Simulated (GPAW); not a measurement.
Two runs on ZnS2 (Pa-3).

```xyz
12
Lattice="5.9454 0.0000 0.0000 0.0000 5.9454 0.0000 0.0000 0.0000 5.9454" Properties=species:S:1:pos:R:3 pbc="T T T"
Zn    2.9727    2.9727    0.0000
Zn    2.9727    0.0000    2.9727
Zn    0.0000    2.9727    2.9727
Zn    0.0000    0.0000    0.0000
S     0.5960    5.3494    2.3767
S     5.3494    2.3767    0.5960
S     2.3767    0.5960    5.3494
S     3.5687    3.5687    3.5687
S     5.3494    0.5960    3.5687
S     0.5960    3.5687    5.3494
S     3.5687    5.3494    0.5960
S     2.3767    2.3767    2.3767
```

The cell and positions are those that the Materials Project relaxed with its own functionals (PBE, PBE+U or r2SCAN), kept fixed.

The first (GPAW, G0W0 on LDA, PAW, 2×2×2 mesh, 250 bands, screening to 65 eV, Godby-Needs plasmon pole) moved the gap on the mesh from 1.64 eV to 2.76 eV.

Question: What gap does the second give (GPAW, G0W0 on LDA, PAW, 2×2×2 mesh, 250 bands, screening to 65 eV, full frequency, Hilbert transform)?

2.74 eV, that is −0.02 eV from the first. These two treatments agree here; that need not hold for other pole counts or grids.

These stock PAW sets were not made for GW.

In the G0W0 run levels were corrected at 1 k point alone, so a gap called «on the mesh» is the least over those, and an edge elsewhere would be missed.

Wall times in the study that this comes from, which may hold more runs than are used here (GPAW, LDA, ZnS2, 12 atoms, k-mesh 2×2×2, cutoff 600 eV), all on 4 MPI ranks of Arm Neoverse V1, shared host:

| run | bands | screening cutoff | frequencies | wall time |
| --- | --- | --- | --- | --- |
| states at fixed density | 260 | – | – | 2.7 min |
| G0W0 | 250 | 65 eV | plasmon pole | 68 s |
| G0W0 | 250 | 65 eV | full frequency | 2.9 min |

Each time is that of one step. Some steps read the files of earlier runs, which need not all be listed here.

[Paths, hosts, dates, memory and timing lines, banners, echoed tables and standing remarks are left out of the program output.]

[Logs are printed without paths, hosts, clocks, repeated set-up lines and the standing remarks that a program may print on its own settings, such as how far it seeks lower states.]

[Runs of the session that timed out or met a known fault of the program may be left out.]

[Hosts, paths, dates, database ids (printed as entryN), source tags and the programs' standing remarks are cut or masked in the printed files.]
